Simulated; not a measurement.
# Bands by layer and vacuum level of the (111) face of CsCl-type SrCd (slab Sr6Cd5), part 2 of 3

How far below the vacuum do the levels of the (111) face of CsCl-type SrCd (slab Sr6Cd5) lie, and where along the normal do they sit?

DFT, PBEsol, plane-wave PAW, default files, scalar-relativistic (the session's first sound run).

So far, work function, upper face (eV): step 3 (relaxing the atoms) 2.50.

**4. Layer-resolved bands, DOS and potential (continued)**

A(k,E), middle over k along the path and E. Zero: Fermi level.

Ten even steps from '_' (0.01 eV⁻¹) to '@' (4.68 eV⁻¹), each cell a mean:
```
====++**##%%%%##****++======++******++++++============++====
@@@@%%%%##**####**==::......::--++**##************##%%%%@@@@
----======--::..::--------------::::--==++++********++++----
----------========++++**####**++====------======--::::::----
------::::::------============------::::::::::::::--==------
::::------::::::..::--======------::::------======----::::::
......::::--======----------------++************++--::......
::::::--------==++++++++++++++++++==::::......__..----::::::
==--::::------::....____________....................::--====
------::....__________________________....____________..::--
________________..................________............______
__________..::::..______________..::::..____________________
__..::------::........................::--::::::::::::....__
%%**==::::......____________________....::----::::--==++##%%
__..::::..______..................______....--======--::..__
______..::......__________________......::::________________
__________..::::....................::..____________________
________________..::::::::::::::..__________________________
____________________________________________________________
____________________________________________________________
____________________________________________________________
____________________________________________________________
```
Columns: k along the path (Å⁻¹) from 0 to 1.75; rows upwards: E (eV) from -7.7 to 2.97.

Peaks of A(k,E) at the labelled points: for each region the eleven nearest the zero at most, each over 6 % of that point's highest, and the highest may be left out; weight and spread sum the levels within three half widths or 0.3 eV, so near peaks share levels. Peaks of the spectral function, the first 40 of 99 rows:

```
point  weight on  E (eV)  A (1/eV)  weight near the peak  rms spread of levels (eV)
    K      total    -1.6     4.855                     3                      0.126
    K      total   -1.34     8.739                     4                       0.19
    K      total   -1.08      4.91                     3                      0.127
    K      total   -0.48     8.213                     2                          0
    K      total    0.46     6.031                     3                      0.082
    K      total    0.62     9.734                     4                      0.127
    K      total     0.8     6.473                     4                      0.155
    K      total    0.98     5.869                     4                      0.204
    K      total    1.28     8.957                     3                      0.137
    K      total    1.88     10.82                     5                      0.107
    K      total    2.02      12.6                     7                      0.147
    K        top    -1.6      1.31                 0.684                      0.131
    K        top   -1.34     1.878                 1.067                      0.209
    K        top   -1.06     1.744                  0.79                      0.134
    K        top   -0.48     2.588                  0.63                          0
    K        top    0.62     3.395                 1.415                      0.127
    K        top     0.8     2.535                  1.48                      0.152
    K        top    0.98     2.093                 1.359                      0.207
    K        top    1.28     2.647                 0.935                      0.142
    K        top    1.86     4.201                 1.827                      0.097
    K        top    2.02     4.658                 2.288                       0.14
    K        top    2.24     3.537                 1.993                      0.137
    K     middle    -1.6     2.211                  1.62                      0.119
    K     middle   -1.34     4.956                 1.849                      0.158
    K     middle   -1.08     1.431                 1.409                      0.099
    K     middle   -0.48     3.007                 0.732                          0
    K     middle    0.46     2.204                 1.006                      0.085
    K     middle    0.62     2.897                 1.152                      0.117
    K     middle    0.98     1.658                 1.265                      0.176
    K     middle    1.28     3.624                 1.119                      0.126
    K     middle    1.88     2.305                 1.277                      0.118
    K     middle    2.24     6.788                 2.904                      0.103
    K     middle     2.7      3.02                 0.857                      0.116
    Γ      total   -1.98     4.104                     1                          0
    Γ      total   -0.82     5.746                     3                      0.083
    Γ      total   -0.66     9.134                     3                      0.083
    Γ      total   -0.24     8.839                     3                      0.137
    Γ      total    0.04     5.353                     3                      0.137
    Γ      total    0.42     10.74                     3                      0.039
    Γ      total    1.02     9.865                     5                      0.132
```

The DOS has structure finer than the step of the table below, so its rows give means over 1 eV, whole bins alone (the curve runs from -20.7 to 2.67 eV). Peaks (eV: height): total -18.7: 41.3, -17.7: 70.6, -8.5: 144; Cd 4d -8.5: 143; Cd 5s -3.5: 4.97; Sr 5s -3.9: 1.23, -1.0: 4.47, -0.5: 3.50, 1.3: 1.48.

* holds the states left over by the projection beside any projected weight of its own, shared among the starred shells. The DOS by E, zero at the Fermi level; means over each step; 7 of 8 lines; values in states/eV/cell:

```
E (eV)  total    Cd 4d    Cd 5s    Sr 5s   Sr 4d*   Cd 5p*    Sr 5p
   -20      0        0        0        0        0        0        0
   -19   11.3  0.00455   0.0212   0.0134        0   6.1e-5        0
   -18   22.9   0.0213   0.0775   0.0548        0   2.6e-4        0
   -17   1.81  0.00168  0.00164  0.00331        0   1.3e-5        0
   -16      0        0        0        0        0        0        0
   -15      0        0        0        0        0        0        0
   -14      0        0        0        0        0        0        0
   -13      0        0        0        0        0        0        0
   -12      0        0        0        0        0        0        0
   -11      0        0        0        0        0        0        0
   -10      0        0        0        0        0        0        0
    -9   20.7     20.6  0.00959   0.0361   0.0120   0.0100   0.0128
    -8   29.3     29.3   0.0193   0.0272   0.0148   0.0124   0.0159
    -7      0        0        0        0        0        0        0
    -6  0.123        0   0.0546   0.0672   1.3e-4   1.4e-4   7.9e-4
    -5   1.62  0.00314    0.825    0.757  0.00460  0.00495   0.0250
    -4   4.08   0.0168     2.92    0.987   0.0421   0.0377   0.0757
    -3   3.79   0.0147     3.25    0.254    0.130    0.109   0.0328
    -2   1.61  0.00402    0.384     1.02    0.110   0.0956  0.00486
    -1   5.77   0.0197    0.515     3.19     1.10    0.925   0.0182
     0   8.95   0.0145    0.529     1.66     3.67     3.06  0.00815
     1   10.2   0.0139    0.216    0.942     4.95     4.12  0.00337
     2   15.4   0.0135    0.214    0.834     7.79     6.50  0.00293
```

Sums over each group's atoms; a table of it gives point samples, which can step over narrow peaks. Table of DOS of the group by E, zero at the Fermi level; 7 of 18 lines; values in states/eV:

```
E (eV)  other layers: Cd 4d  layer 2: Cd 4d  middle: Cd 4d  other layers: Cd 5s  other layers: Sr 5s  middle: Sr 5s  layer 2: Cd 5s
   -20                    0               0              0                    0                    0              0               0
   -19              0.00172          6.8e-4              0              0.00806              0.00335         1.5e-4         0.00320
   -18              0.00772         0.00195        0.00362               0.0448              0.00921         0.0174         0.00919
   -17                    0               0              0                    0                    0              0               0
   -16                    0               0              0                    0                    0              0               0
   -15                    0               0              0                    0                    0              0               0
   -14                    0               0              0                    0                    0              0               0
   -13                    0               0              0                    0                    0              0               0
   -12                    0               0              0                    0                    0              0               0
   -11                    0               0              0                    0                    0              0               0
   -10                    0               0              0                    0                    0              0               0
    -9                0.220           0.134          0.129               1.1e-4               4.3e-4         6.3e-4          1.2e-5
    -8                 1.46           0.153          0.241               6.0e-4               8.8e-5         1.4e-4          3.7e-4
    -7                    0               0              0                    0                    0              0               0
    -6                    0               0              0              0.00151               6.8e-4        0.00180          2.7e-4
    -5              0.00170          6.8e-4         4.7e-4                0.529                0.227          0.329           0.138
    -4              0.00923         0.00245        0.00362                 1.52                0.350          0.411           0.622
    -3              0.00807         0.00248        0.00495                 2.69                0.113         0.0726           0.655
    -2              0.00215          6.2e-4         4.7e-4                0.208                0.351          0.497          0.0628
    -1               0.0148         0.00349        0.00525                0.345                 1.47           1.07           0.132
     0              0.00839         0.00244        0.00243                0.405                0.513          0.452           0.103
     1              0.00738         0.00251        0.00267               0.0951                0.347          0.157          0.0578
     2              0.00800         0.00286        0.00226                0.145                0.308          0.273          0.0366
```

This run's widths, added to any smearing of the DOS itself: Gaussian 0.2 eV, Lorentzian 0.1 eV plus 0.05 an eV of depth. The intensity by binding energy, zero at the Fermi level; values in % of the maximum within 13 eV:

```
binding energy (eV)  21.2 eV  100 eV  900 eV  1486.7 eV  8047.8 eV
                 -1    0.287   0.172   0.130      0.139      0.286
                  0     11.4    2.16   0.877      0.918       3.17
                  1     6.14    2.61   0.943       1.13       5.94
                  2     1.12   0.927   0.474      0.571       2.83
                  3     1.29    2.10    1.06       1.39       9.47
                  4    0.850    2.10    1.10       1.39       8.39
                  5    0.838    1.34   0.977       1.09       3.75
                  6     1.42    1.53    1.47       1.50       1.97
                  7     3.96    4.01    4.01       4.03       4.27
                  8     35.1    34.5    35.3       35.4       35.6
                  9     28.8    29.3    28.7       28.6       28.8
                 10     3.66    3.83    3.74       3.77       4.05
                 11     1.34    1.53    1.46       1.50       1.86
                 12        -   0.944   0.855      0.909       1.40
                 13        -   0.781   0.662      0.739       1.44
                 14        -   0.836   0.664      0.785       1.87
                 15        -    1.16   0.886       1.10       3.05
                 16        -    2.24    1.72       2.22       6.68
                 17        -    7.71    6.37       8.42       26.5
                 18        -    20.4    15.0       19.8       62.1
                 19        -    18.9    8.90       11.3       33.7
                 20        -    3.96    2.05       2.62       7.80
```

Maxima picked by a test of local sharpness, so broad peaks and shoulders can be missing; peaks within 0.45 eV of a curve's cut are left out. Valence peaks, by row:

```
photon energy (eV)  binding energy (eV)  height (% of the maximum within 13 eV)  main shell  its share (%)
              21.2                 8.45                                     100       Cd 4d          99.82
              21.2                  0.3                                   19.78      Sr 4d*          93.73
               100                18.65                                   24.63       Sr 4p          99.54
               100                17.85                                   20.72       Sr 4p          99.25
               100                  8.5                                     100       Cd 4d          99.83
               900                17.75                                   16.73       Sr 4p          99.16
               900                 8.45                                     100       Cd 4d          99.91
              1487                17.75                                   22.19       Sr 4p          99.34
              1487                 8.45                                     100       Cd 4d          99.88
              8048                17.75                                   70.27       Sr 4p          99.57
              8048                 8.45                                     100       Cd 4d          99.52
              8048                  3.4                                   12.06       Cd 5s          90.78
              8048                    1                                   5.994       Sr 5s          59.67
              8048                 0.45                                   6.404       Sr 5s          47.17
```

The planar mean, electrostatic potential oscillates, so the rows of the table below give means over windows of 2.32 Å about each position, cut where the curve ends. Its maxima inside the range that stand out by 2 % of the span (Å: eV): 7.8: -3.42, 10.2: -3.37, 12.4: -3.34, 14.3: -3.37, 16.8: -3.42. Its minima: 6.5: -7.43, 8.9: -7.69, 11.2: -7.36, 13.4: -7.36, 15.7: -7.69, 18.0: -7.43.

From the Fermi level. Table of planar mean, electrostatic potential by z; means over each step:

z (Å), planar mean, electrostatic potential (eV) and a bar from the least value:
```
     1.16       2.48 ##############################
     3.48       2.38 ##############################
     5.80      -2.01 ############
     8.12      -5.09 
    10.44      -5.03 
    12.76      -4.89 #
    15.08      -5.15 
    17.40      -4.77 #
    19.72       1.43 ##########################
    22.04       2.46 ##############################
    24.36       2.48 ##############################
```

Sums over each group's atoms; left-over states aren't shared out by site. Site centres, by row:

```
       group  element  shell  occupied states  centre of occupied part (eV)  centre up to the window's top (eV)
     layer 1       Sr     5s             1.29                         -1.64                             -0.7609
     layer 1       Sr     4p             5.98                         -18.7                               -18.7
     layer 1       Sr     5p          0.01723                        -4.024                              -3.642
     layer 2       Cd     5s            1.695                        -3.478                              -3.149
     layer 2       Cd     4d            9.986                        -8.497                               -8.49
     layer 3       Sr     5s            1.278                        -2.266                              -1.601
     layer 3       Sr     4p            5.958                        -17.72                              -17.72
     layer 3       Sr     5p          0.03846                        -4.135                               -3.92
      middle       Sr     5s            2.549                         -2.34                              -1.616
      middle       Sr     4p            11.91                         -17.7                               -17.7
      middle       Sr     5p          0.08079                        -4.249                              -4.054
      middle       Cd     5s             1.67                        -3.526                              -3.157
      middle       Cd     4d            9.985                        -8.489                              -8.483
other layers       Cd     5s            5.055                        -3.475                              -3.141
other layers       Cd     4d            29.95                        -8.445                              -8.438
other layers       Sr     5s            2.568                        -1.951                               -1.15
other layers       Sr     4p            11.94                        -18.21                              -18.21
other layers       Sr     5p          0.05568                          -4.1                              -3.832
```

The spectra weight each projected shell by its atomic cross section (Dirac–Hartree–Slater) and angular factor, for unpolarised light with the analyser at 54.7° from the beam. Broadening, on top of any smearing of the DOS itself: a Gaussian of 0.2 eV and a Lorentzian of 0.1 eV plus 0.05 times the binding energy (full widths), Fermi edge at 300 K. Each atom is damped by exp[−depth/(λ cos θ)], θ = 60° from the normal, λ from the universal curve. Curves are cut 10 eV under the photon energy, above any shell that the free atom's threshold puts out of reach, or at the lower edge of the window: 11.2 eV at 21.2 eV, 20.8 eV at 100 eV, 20.8 eV at 900 eV, 20.8 eV at 1486.7 eV and 20.8 eV at 8047.8 eV. A star in tables and legends marks shells that hold the states left over by the projection (5.5 % of the filled ones), a stand-in for orbitals that the files don't project on. Dipole terms alone, which is rough above 3 keV; no background, satellites or final-state effects.

How the area divides among the shells (%):

```
 shell  21.2 eV  100 eV  900 eV  1486.7 eV  8047.8 eV
 Sr 5s      0.4     1.5     0.5        0.6        2.7
 Sr 4p      0.0    35.4    26.8       32.2       54.1
 Cd 5s      0.1     2.3     1.2        1.6        7.7
 Cd 4d     83.3    59.3    70.8       65.0       35.0
Sr 4d*     15.4     1.3     0.5        0.4        0.1
```

Regions along c: top from 15.2 to 22.0 Å, middle from 9.4 to 15.1 Å.

States with weight above 0.08 nearest the zero at K of the zone, within the window kept, -5.6 to 3.0 eV (levels that the program groups as degenerate share a row):

```
E (eV)  weight, total  weight, top  weight, middle
 -1.60           1.00         0.28            0.44
 -1.33           2.00         0.41            1.18
 -1.07           1.00         0.38            0.23
 -0.47           2.00         0.63            0.73
  0.44           1.00         0.29            0.41
  0.61           2.00         0.70            0.60
  0.80           1.00         0.42            0.15
  0.99           1.00         0.36            0.28
  1.28           2.00         0.58            0.84
  1.86           2.00         0.81            0.36
```

States with weight above 0.08 nearest the zero at Γ of the zone, within the window kept, -5.6 to 3.0 eV (levels that the program groups as degenerate share a row):

```
E (eV)  weight, total  weight, top  weight, middle
 -0.83           1.00         0.33            0.33
 -0.65           2.00         0.36            1.27
 -0.25           2.00         0.71            0.57
  0.04           1.00         0.40            0.17
  0.41           2.00         0.54            0.91
  0.49           1.00         0.39            0.19
  1.02           2.00         0.40            1.21
  1.24           1.00         0.22            0.54
  1.31           2.00         0.82            0.35
  1.39           2.00         0.67            0.65
```

States with weight above 0.08 nearest the zero at M of the zone, within the window kept, -5.6 to 3.0 eV (levels that the program groups as degenerate share a row):

```
E (eV)  weight, total  weight, top  weight, middle
 -0.29           1.00         0.22            0.55
 -0.17           1.00         0.32            0.36
 -0.15           1.00         0.34            0.33
  0.00           1.00         0.18            0.64
  0.10           1.00         0.32            0.35
  0.31           1.00         0.37            0.25
  0.50           1.00         0.28            0.43
  0.59           1.00         0.36            0.28
  1.07           1.00         0.36            0.28
  1.18           1.00         0.27            0.45
```

The largest force component on a free atom is 0.008 eV/Å, so the atoms are at rest for these settings too. At the Fermi level the DOS is 9.23 states/eV a cell.

Cost of the run (SCF, states at listed k-points and DOS, PBEsol, Sr6Cd5, 11 atoms, k-mesh 12×12×1, cutoff 420 eV): 77 s of wall time on 4 threads of Arm Neoverse V1, shared host.

[end of part 2 of 3]

[Logs are printed without paths, hosts, clocks, repeated set-up lines and the standing remarks that a program may print on its own settings, such as how far it seeks lower states.]

[Hosts, paths, dates, database ids (printed as entryN), source tags and the programs' standing remarks are cut or masked in the printed files.]

[Maps of the electrostatic potential energy from the program leave out the sawtooth potential of an applied field or a dipole correction, so their vacuum need not be flat; work functions include it.]
